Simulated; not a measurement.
# InGaSe2 (model structure) sheet: optical absorption

Aim: how much light one layer of InGaSe2 (model structure) absorbs, and at which energies. The structure is a model built here, which may or may not match a known phase.

Main program and level: unnamed code; DFT, PBE, plane-wave PAW, default files, scalar-relativistic, independent-particle optical response without local fields.

## 1. The structure

The cell holds 4 atoms: 1 In, 2 Se and 1 Ga. Its edges and angles: a = 6.722 Å, b = 3.881 Å, c = 33.707 Å, α = 90.0°, β = 90.0°, γ = 30.0°. The Ga of the upper face replaced by In in a single layer of GaSe. Vacuum lies along c. The height across the vacuum is the one that the program set for its solve, not the one typed.

## 2. Relaxation

The structure was built or cut out here, so it is relaxed before any spectrum is computed.

This step: DFT, PBE, plane-wave PAW, default files, scalar-relativistic, relaxation.

The input, input.yaml:

```yaml
crystal:
  lattice:
    - [6.72237547, 0.0, 0.0]
    - [3.36118774, 1.94058264, 0.0]
    - [0.0, 0.0, 20.7757]
  atoms:
    - { symbol: In, position: [0.66666667, 0.0, 0.55801513] }
    - { symbol: Se, position: [0.0, 0.0, 0.38079081] }
    - { symbol: Se, position: [0.0, 0.0, 0.61920919] }
    - { symbol: Ga, position: [0.66666667, 0.0, 0.44198487] }
  periodic: [true, true, false]
kpoints:
  mp_grid: { grid: [13, 13, 1] }
scf:
  occupations: { method: fermi_dirac, width: 0.05 }
hamiltonian:
  xc: pbe
  pseudopotentials: { kind: paw }
output:
  forces: true
  stress: true
relax:
  f_tol: 0.02
  max_steps: 50
  cell: {}
```

The run is started by

```
$ dft run input.yaml --threads 4 --pin off --max-ram 8192MiB --backend cpu --events-out ev --progress --plain --runs-dir out
```

Numbers of over 12 decimals in the logs are rounded to 6 here.

What it wrote:

```text
Warning: crystal.periodic: the lattice vector that does not repeat stood 0.000° off the slab's normal, 20.776 Å along it as the deck builds it. The run solves the slab on a vector along the normal, 33.707 Å long, with every atom where it was (on the deck's vector they left 15.82 Å outside them, and the widest stretch free of ions among them is 2.41 Å). A fractional position that the run reports is one of the run's ce [...]
crystal.periodic: the lattice vector that does not repeat stood 0.000° off the slab's normal, 20.776 Å along it as the deck builds it. The run solves the slab on a vector along the normal, 33.707 Å long, with every atom where it was (on the deck's vector they left 15.82 Å outside them, and the widest stretch free of ions among them is 2.41 Å). A fractional position that the run reports is one of the run's cell, which [...]
Engine: dft, x86_64-unknown-linux-gnu
Pseudopotentials: kind: paw
Pseudopotential: In, paw, valence charge 13, recommended cutoff 420 eV (normal), In.paw
Pseudopotential: Se, paw, valence charge 16, recommended cutoff 420 eV (normal), Se.paw
Pseudopotential: Ga, paw, valence charge 13, recommended cutoff 420 eV (normal), Ga.paw
Functional definition: PBE
  parameter kappa = 0.804
  parameter beta = 0.066725
  exchange = pbe_x(kappa = kappa, mu = beta*pi^2/3)
  correlation = pbe_c(beta = beta)
Crystal: 4 atoms, lattice volume = 439.714 Å³
Basis set: ecut = 420 eV, 8681 PW (Γ), exchange–correlation on 90×54×480 points (8 copies of the dense FFT grid, shifted against one another)
Bands: 35, of which v1, the nominal top of the filled ones, is band 29 counted from 1 (28 counted from 0)
Symmetry: 6 space group operations
Space group: P3m1 (ITA 156), of the structure as read, at distance tolerance 7.6e-5 Å
k-points: 21 of 169 (time reversal used)
Non-local potential: In, projectors of the file, l = 0: 2, l = 1: 2, l = 2: 2, l = 3: 2
Non-local potential: Se, projectors of the file, l = 0: 2, l = 1: 2, l = 2: 3, l = 3: 1
Non-local potential: Ga, projectors of the file, l = 0: 2, l = 1: 2, l = 2: 3, l = 3: 1
PAW form: soft (Blöchl's): semilocal exchange-correlation on the pseudo side does not see the compensation charge
PAW one-centre angular grid: In, 590 points (default); XC on 64 Gauss nodes
PAW one-centre angular grid: Se, 590 points (default); XC on 64 Gauss nodes
PAW one-centre angular grid: Ga, 590 points (default); XC on 64 Gauss nodes
Initial density: superposition of atomic densities (neutral atoms: chi_scale 0, normalization atom), corrected by the library's trained network
Initial wavefunctions: pseudopotential atomic-orbital guess
Functional: x = pbe(κ = 0.804, μ = 0.219515), c = pbe(β = 0.066725)
SCF iter   1: F=—  HF=-20320.843210 eV  |F-HF|=—  |Δ(HF+E_count)|=         —  Δρ=1.14e-3  dr2=3.88e-2  ethr=1.77e-3  ⟨swp⟩=12.9  Hψ=4469  notcnv=0
preconditioner: auto → Resta (q_TF=auto, 1.947 Å⁻¹)  ε∞=1.6  [insulator: Δε(μ)=2.022 eV  Ē_g=14.216 eV  σ=0.050 eV  W_gap=1.00  n_scr=50 (ndim 8)  ℏωp=10.9 eV  f_vac=0.747  D(μ)=0.00/eV (n_scr^D=0)  ε∞_Penn≈1.6  vacuum switching on, ρ_ref=1.5e-2 e/Å³]
SCF iter   2: F=—  HF=-20320.854012 eV  |F-HF|=—  |Δ(HF+E_count)|=   1.08e-2  Δρ=1.45e-3  dr2=1.31e-1  ethr=6.68e-5  ⟨swp⟩=4.1  Hψ=1646  notcnv=0  defer=23
SCF iter   3: F=—  HF=-20320.839684 eV  |F-HF|=—  |Δ(HF+E_count)|=   1.43e-2  Δρ=3.36e-4  dr2=9.58e-4  ethr=6.68e-5  ⟨swp⟩=3.0  Hψ=986  notcnv=0  defer=23
SCF iter   4: F=—  HF=-20320.839901 eV  |F-HF|=—  |Δ(HF+E_count)|=   2.17e-4  Δρ=1.31e-4  dr2=1.49e-4  ethr=1.65e-6  ⟨swp⟩=3.1  Hψ=1335  notcnv=0  defer=23
SCF iter   5: F=—  HF=-20320.839909 eV  |F-HF|=—  |Δ(HF+E_count)|=   7.99e-6  Δρ=4.80e-5  dr2=2.94e-5  ethr=2.57e-7  ⟨swp⟩=2.6  Hψ=1300  notcnv=0  defer=23
SCF iter   6: F=—  HF=-20320.839935 eV  |F-HF|=—  |Δ(HF+E_count)|=   2.59e-5  Δρ=2.22e-5  dr2=5.42e-6  ethr=5.07e-8  ⟨swp⟩=2.8  Hψ=1127  notcnv=0  defer=23
SCF iter   7: F=—  HF=-20320.839936 eV  |F-HF|=—  |Δ(HF+E_count)|=   6.03e-7  Δρ=8.80e-6  dr2=4.25e-7  ethr=9.35e-9  ⟨swp⟩=2.9  Hψ=1034  notcnv=0  defer=23
SCF iter   8: F=-20320.839936 eV  HF=-20320.839936 eV  |F-HF|=6.46e-8  |Δ(HF+E_count)|=   4.55e-7  Δρ=3.07e-6  dr2=3.25e-8  ethr=1.72e-10  ⟨swp⟩=6.6  Hψ=3412  notcnv=0
SCF 1 converged in 8 iterations: F = -20320.839936 eV  dr2 = 3.25e-8
  greatest PAW one-centre occupation: 1.000 electrons in one spin orbital (limit 2), on the Se atom at site 2 (counted from 0), in its partial waves of l = 2
relax step   1: F+E_penalty+E_count = -20320.83993635 eV  Δ(F+E_penalty+E_count) = +0.000e0 eV  max|allowed force component| = 2.728e0 eV/Å  Δτ_max = 0.0000 Å  P = +1.663 N/m  Ω = 439.714 Å³  fix = [c, alpha, beta]  reactions: c +0.000 N/m  (8 SCF iters, dr2 threshold 1.00e-7 eV, accepted)
Crystal: 4 atoms, lattice volume = 448.568 Å³
Basis set: ecut = 420 eV, 8873 PW (Γ), exchange–correlation on 90×54×480 points (8 copies of the dense FFT grid, shifted against one another)
Initial density: handed on by an earlier stage of this run
Initial wavefunctions: those handed on with the density
iter 1 solved again at ethr=8.65e-4 eV; its pass at ethr=3.10e-3 eV (dr2=5.02e-1 eV) is discarded
SCF iter   1: F=—  HF=-20321.160677 eV  |F-HF|=—  |Δ(HF+E_count)|=         —  Δρ=5.37e-3  dr2=5.01e-1  ethr=8.65e-4  ⟨swp⟩=2.0  Hψ=4541  notcnv=0
preconditioner: auto → Resta (q_TF=auto, 1.940 Å⁻¹)  ε∞=1.6  [insulator: Δε(μ)=1.490 eV  Ē_g=14.128 eV  σ=0.050 eV  W_gap=1.00  n_scr=62 (ndim 8)  ℏωp=10.8 eV  f_vac=0.742  D(μ)=0.00/eV (n_scr^D=0)  ε∞_Penn≈1.6  vacuum switching on, ρ_ref=1.4e-2 e/Å³]
SCF iter   2: F=—  HF=-20321.324421 eV  |F-HF|=—  |Δ(HF+E_count)|=   1.64e-1  Δρ=6.68e-3  dr2=2.43e0  ethr=8.64e-4  ⟨swp⟩=5.2  Hψ=2200  notcnv=0  defer=25  recentre
preconditioner: auto → LDOS  [insulator: Δε(μ)=0.192 eV  Ē_g=13.948 eV  σ=0.050 eV  W_gap=0.70  n_scr=62 (ndim 8)  ℏωp=10.8 eV  f_vac=0.743  D(μ)=0.10/eV (n_scr^D=2)  ε∞_Penn≈1.6  β→1.0]
SCF iter   3: F=—  HF=-20321.124913 eV  |F-HF|=—  |Δ(HF+E_count)|=   2.00e-1  Δρ=3.49e-3  dr2=2.05e-1  ethr=8.64e-4  ⟨swp⟩=4.6  Hψ=1375  notcnv=0  defer=23
SCF iter   4: F=—  HF=-20321.101849 eV  |F-HF|=—  |Δ(HF+E_count)|=   2.31e-2  Δρ=9.31e-4  dr2=2.30e-3  ethr=3.53e-4  ⟨swp⟩=3.9  Hψ=1421  notcnv=0  defer=25
SCF iter   5: F=—  HF=-20321.101890 eV  |F-HF|=—  |Δ(HF+E_count)|=   4.15e-5  Δρ=1.87e-4  dr2=3.64e-4  ethr=3.96e-6  ⟨swp⟩=3.0  Hψ=1319  notcnv=0  defer=25
SCF iter   6: F=—  HF=-20321.101910 eV  |F-HF|=—  |Δ(HF+E_count)|=   2.02e-5  Δρ=9.99e-5  dr2=2.34e-4  ethr=6.28e-7  ⟨swp⟩=2.7  Hψ=1191  notcnv=0  defer=25
[...]
preconditioner: auto → Resta (q_TF=auto, 1.939 Å⁻¹)  ε∞=1.6  [insulator: Δε(μ)=1.356 eV  Ē_g=14.051 eV  σ=0.050 eV  W_gap=1.00  n_scr=62 (ndim 8)  ℏωp=10.8 eV  f_vac=0.742  D(μ)=0.00/eV (n_scr^D=0)  ε∞_Penn≈1.6  vacuum switching on, ρ_ref=1.4e-2 e/Å³]
SCF iter   2: F=—  HF=-20321.181099 eV  |F-HF|=—  |Δ(HF+E_count)|=   2.25e-2  Δρ=2.39e-3  dr2=3.11e-1  ethr=1.21e-4  ⟨swp⟩=5.2  Hψ=1584  notcnv=0  defer=11  recentre
SCF iter   3: F=—  HF=-20321.151187 eV  |F-HF|=—  |Δ(HF+E_count)|=   2.99e-2  Δρ=8.72e-4  dr2=8.20e-3  ethr=1.21e-4  ⟨swp⟩=4.3  Hψ=1187  notcnv=0  defer=21
SCF iter   4: F=—  HF=-20321.149379 eV  |F-HF|=—  |Δ(HF+E_count)|=   1.81e-3  Δρ=1.40e-4  dr2=7.57e-5  ethr=1.41e-5  ⟨swp⟩=2.5  Hψ=1203  notcnv=0  defer=21
SCF iter   5: F=—  HF=-20321.149427 eV  |F-HF|=—  |Δ(HF+E_count)|=   4.76e-5  Δρ=6.09e-5  dr2=1.55e-5  ethr=1.31e-7  ⟨swp⟩=3.0  Hψ=1642  notcnv=0  defer=22
SCF iter   6: F=—  HF=-20321.149424 eV  |F-HF|=—  |Δ(HF+E_count)|=   3.28e-6  Δρ=1.98e-5  dr2=2.37e-6  ethr=2.68e-8  ⟨swp⟩=2.4  Hψ=1179  notcnv=0  defer=22
SCF iter   7: F=—  HF=-20321.149424 eV  |F-HF|=—  |Δ(HF+E_count)|=   5.51e-7  Δρ=8.05e-6  dr2=1.19e-6  ethr=6.90e-10  ⟨swp⟩=7.0  Hψ=3597  notcnv=0
SCF iter   8: F=-20321.149424 eV  HF=-20321.149424 eV  |F-HF|=3.31e-9  |Δ(HF+E_count)|=   2.29e-7  Δρ=2.59e-6  dr2=4.14e-8  ethr=6.90e-10  ⟨swp⟩=4.0  Hψ=3094  notcnv=0
SCF 3 converged in 8 iterations: F = -20321.149424 eV  dr2 = 4.14e-8
relax step   3: F+E_penalty+E_count = -20321.14942398 eV  Δ(F+E_penalty+E_count) = -4.755e-2 eV  max|allowed force component| = 7.439e-2 eV/Å  Δτ_max = 0.0502 Å  P = +0.320 N/m  Ω = 450.684 Å³  energy of the carried Pulay correction = -4.928e-4 eV  fix = [c, alpha, beta]  reactions: c +0.000 N/m  (8 SCF iters, dr2 threshold 4.00e-7 eV, accepted)
[...]
relax step   4: F+E_penalty+E_count = -20321.15066753 eV  Δ(F+E_penalty+E_count) = -1.244e-3 eV  max|allowed force component| = 1.531e-2 eV/Å  Δτ_max = 0.0084 Å  P = +0.149 N/m  Ω = 452.235 Å³  energy of the carried Pulay correction = -5.616e-4 eV  fix = [c, alpha, beta]  reactions: c +0.000 N/m  (6 SCF iters, dr2 threshold 3.46e-7 eV, accepted)
[...]
relax step   5: F+E_penalty+E_count = -20321.15083206 eV  Δ(F+E_penalty+E_count) = -1.645e-4 eV  max|allowed force component| = 7.391e-3 eV/Å  Δτ_max = 0.0022 Å  P = +0.024 N/m  Ω = 453.569 Å³  energy of the carried Pulay correction = -6.205e-4 eV  fix = [c, alpha, beta]  reactions: c +0.000 N/m  (6 SCF iters, dr2 threshold 2.47e-8 eV, accepted)
Basis set: ecut = 420 eV, 8981 PW (Γ), exchange–correlation on 96×54×480 points (8 copies of the dense FFT grid, shifted against one another)
Initial wavefunctions: pseudopotential atomic-orbital guess (no wavefunctions were taken with the density)
iter 1 solved again at ethr=4.78e-7 eV; its pass at ethr=3.10e-3 eV (dr2=2.77e-4 eV) is discarded
SCF iter   1: F=—  HF=-20321.135202 eV  |F-HF|=—  |Δ(HF+E_count)|=         —  Δρ=2.91e-4  dr2=1.12e-5  ethr=4.78e-7  ⟨swp⟩=5.0  Hψ=6585  notcnv=0
preconditioner: auto → Resta (q_TF=auto, 1.937 Å⁻¹)  ε∞=1.6  [insulator: Δε(μ)=1.389 eV  Ē_g=14.027 eV  σ=0.050 eV  W_gap=1.00  n_scr=62 (ndim 8)  ℏωp=10.7 eV  f_vac=0.742  D(μ)=0.00/eV (n_scr^D=0)  ε∞_Penn≈1.6  vacuum switching on, ρ_ref=1.4e-2 e/Å³]
SCF iter   2: F=—  HF=-20321.145915 eV  |F-HF|=—  |Δ(HF+E_count)|=   1.07e-2  Δρ=1.46e-4  dr2=5.58e-6  ethr=1.93e-8  ⟨swp⟩=3.4  Hψ=1428  notcnv=0
SCF iter   3: F=—  HF=-20321.149898 eV  |F-HF|=—  |Δ(HF+E_count)|=   3.98e-3  Δρ=6.57e-5  dr2=5.83e-6  ethr=9.62e-9  ⟨swp⟩=3.0  Hψ=1078  notcnv=0
SCF iter   4: F=—  HF=-20321.151117 eV  |F-HF|=—  |Δ(HF+E_count)|=   1.22e-3  Δρ=2.44e-5  dr2=4.86e-6  ethr=9.62e-9  ⟨swp⟩=2.2  Hψ=916  notcnv=0
SCF iter   5: F=—  HF=-20321.151304 eV  |F-HF|=—  |Δ(HF+E_count)|=   1.87e-4  Δρ=1.21e-5  dr2=5.77e-8  ethr=8.38e-9  ⟨swp⟩=1.7  Hψ=786  notcnv=0
SCF iter   6: F=—  HF=-20321.151402 eV  |F-HF|=—  |Δ(HF+E_count)|=   9.88e-5  Δρ=3.28e-6  dr2=1.13e-8  ethr=9.95e-11  ⟨swp⟩=3.6  Hψ=1400  notcnv=0
SCF iter   7: F=—  HF=-20321.151417 eV  |F-HF|=—  |Δ(HF+E_count)|=   1.43e-5  Δρ=6.49e-7  dr2=1.20e-9  ethr=1.95e-11  ⟨swp⟩=2.6  Hψ=1214  notcnv=0
SCF iter   8: F=—  HF=-20321.151418 eV  |F-HF|=—  |Δ(HF+E_count)|=   1.19e-6  Δρ=1.47e-7  dr2=1.28e-10  ethr=2.06e-12  ⟨swp⟩=3.2  Hψ=1473  notcnv=0
SCF iter   9: F=—  HF=-20321.151418 eV  |F-HF|=—  |Δ(HF+E_count)|=   3.07e-8  Δρ=5.17e-8  dr2=2.01e-11  ethr=1.00e-12  ⟨swp⟩=2.0  Hψ=1132  notcnv=0
SCF iter  10: F=-20321.151418 eV  HF=-20321.151418 eV  |F-HF|=1.01e-8  |Δ(HF+E_count)|=   3.58e-9  Δρ=2.60e-8  dr2=2.08e-12  ethr=1.00e-12  ⟨swp⟩=8.0  Hψ=4000  notcnv=0
SCF 6 converged in 10 iterations: F = -20321.151418 eV  dr2 = 2.08e-12
relax step   6: F+E_penalty+E_count = -20321.15141799 eV  Δ(F+E_penalty+E_count) = -5.859e-4 eV  max|allowed force component| = 7.242e-3 eV/Å  Δτ_max = 0.0000 Å  P = +0.021 N/m  Ω = 453.569 Å³  fix = [c, alpha, beta]  reactions: c +0.000 N/m  stress off target by 2.07e-2 N/m on what of the cell is left free  SCF on the basis re-selected at this cell (its energy is not comparable with the rows above)  (10 SCF iters)
basis re-selected at this cell: Δ(F+E_penalty+E_count) = -5.859e-4 eV, ΔP = -0.003 N/m vs the last step (what re-selecting the basis moved, of the pressure what is left beyond the Pulay correction that the steps carried, after the strain that the cell walked since its last selection, with what the two solves' SCF thresholds leave and, on support functions, any second-order correction that the steps lacked; it is no measure of the basis error at this ecutwfc). The dense FFT grid was sized anew with the basis: this SCF ran on 48×27×240 points, the steps before it on 45×27×240, so part of this shift can come from that change (see relax.cell in the input reference). [rest of the remark cut]
SCF converged after 10 iterations
Free energy (F): -20321.151418 eV
Harris-Foulkes:  -20321.151418 eV  (|F-HF|=1.01e-8)
Internal energy: -20321.151418 eV  (E = F + TS)
E sigma→0 (E₀):  -20321.151418 eV
Entropy (-TS):   -0.000000 eV (-0.000 meV/atom)
Fermi energy:    -5.122519 eV
--- Per-component energies (eV) ---
  E_band       = -1641.500731
  E_kinetic    = 593.337103
  E_local      = -143344.188627  (includes V_loc(G=0)·N_el)
  E_nonlocal   = -399.460855
  E_hartree    = 71068.942778
  E_xc         = -491.373518
  E_vxc        = -351.598031  (∫ρ·V_xc dr)
  E_paw        = -9966.775588  (= ΣΔE_a)
  E_vpaw       = -277.474581  (= ΣTr[D̂ρ^β])
  E_aug_tail   = -0.001292  (compensation charges beyond the density's cutoff)
  E_ewald      = 62218.368581
  E_smearing   = -0.000000  (= −TS)
  E_closure    = 0.000000  (closes the sum)
  Σ components = -20321.151418   (vs F -20321.151418, Δ=0.00e0)
--- Forces (eV/Å), atoms counted from 1 ---
  atom   1  In     0.00000000    -0.00000000    -0.00724219
  atom   2  Se    -0.00000000     0.00000000     0.00101973
  atom   3  Se    -0.00000000     0.00000000     0.00518578
  atom   4  Ga     0.00000000    -0.00000000     0.00103672
  max |Σ_I F_I| component: 3.13e-8 eV/Å
--- 2D stress c σ (N/m, compression-positive) ---
        0.020710      -0.000000       0.000000
       -0.000000       0.020710      -0.000000
        0.000000      -0.000000       0.000000
  P = ½ c Tr σ = 0.0207 N/m
--- Relaxed structure (5 steps of the walk, 5 accepted, 1 SCFs on fresh bases) ---
  F+E_penalty+E_count = -20321.15141799 eV   max|allowed force component| = 7.242e-3 eV/Å   (the final SCF, on the basis selected at the relaxed cell)
  cell:  # Å, volume = 453.5695 Å³
    - [6.827467, -8.795641130585223e-9, 0]
    - [3.413734, 1.970920, 0]
    - [0, 0, 33.706617474732]
  atoms:
    - { symbol: In, position: [0.666667, 1.855053439684896e-18, 0.345867] }
    - { symbol: Se, position: [1.9072722185361984e-17, -8.535077658116405e-19, 0.233822] }
    - { symbol: Se, position: [1.5822826873080942e-17, 4.021335202609924e-18, 0.385832] }
    - { symbol: Ga, position: [0.666667, -5.0228822161608495e-18, 0.267216] }
```

It took 30 s on 4 threads of Intel Xeon Platinum 8559C (Emerald Rapids), shared host; peak memory 1 GiB; 1.9 min of CPU time.

With the open boundary the program solves in a cell lengthened to 33.7 Å along the normal; volumes below are of that cell.

The steps of the relaxation:

| step | energy less that of the first step (eV) | largest force component (eV/Å) | volume (Å³) |
| --- | --- | --- | --- |
| 1 | 0.0000 | 2.7282 | 439.71 |
| 2 | -0.2619 | 0.7442 | 448.57 |
| 3 | -0.3095 | 0.0744 | 450.68 |
| 4 | -0.3107 | 0.0153 | 452.24 |
| 5 | -0.3109 | 0.0074 | 453.57 |
| 6* | -0.3115 | 0.0072 | 453.57 |

Relaxation steps marked * repeat the geometry before them on a plane-wave basis chosen anew for their cell, so energy and pressure can jump there.

Forces are held to the 6 operations that the run works with; a distortion that breaks them can't arise in this run.

| cell as run | before | after | change |
| --- | --- | --- | --- |
| a (Å) | 6.722 | 6.827 | +1.6 % |
| b (Å) | 3.881 | 3.942 | +1.6 % |

The atoms that moved most (Å, along periodic axes as changes of fractional coordinates times the final cell, across vacuum about the mean position):

| atom | dx | dy | dz | length |
| --- | --- | --- | --- | --- |
| Ga4 | 0.000 | 0.000 | -0.176 | 0.176 |
| Se3 | 0.000 | 0.000 | 0.141 | 0.141 |
| In1 | 0.000 | 0.000 | 0.065 | 0.065 |
| Se2 | 0.000 | 0.000 | -0.030 | 0.030 |

The relaxation ends with a largest force component of 0.0072 eV/Å.

[end of part 1 of 2]

[Logs are printed without paths, hosts, clocks, repeated set-up lines and the standing remarks that a program may print on its own settings, such as how far it seeks lower states.]

[Hosts, paths, dates, database ids (printed as entryN), source tags and the programs' standing remarks are cut or masked in the printed files.]
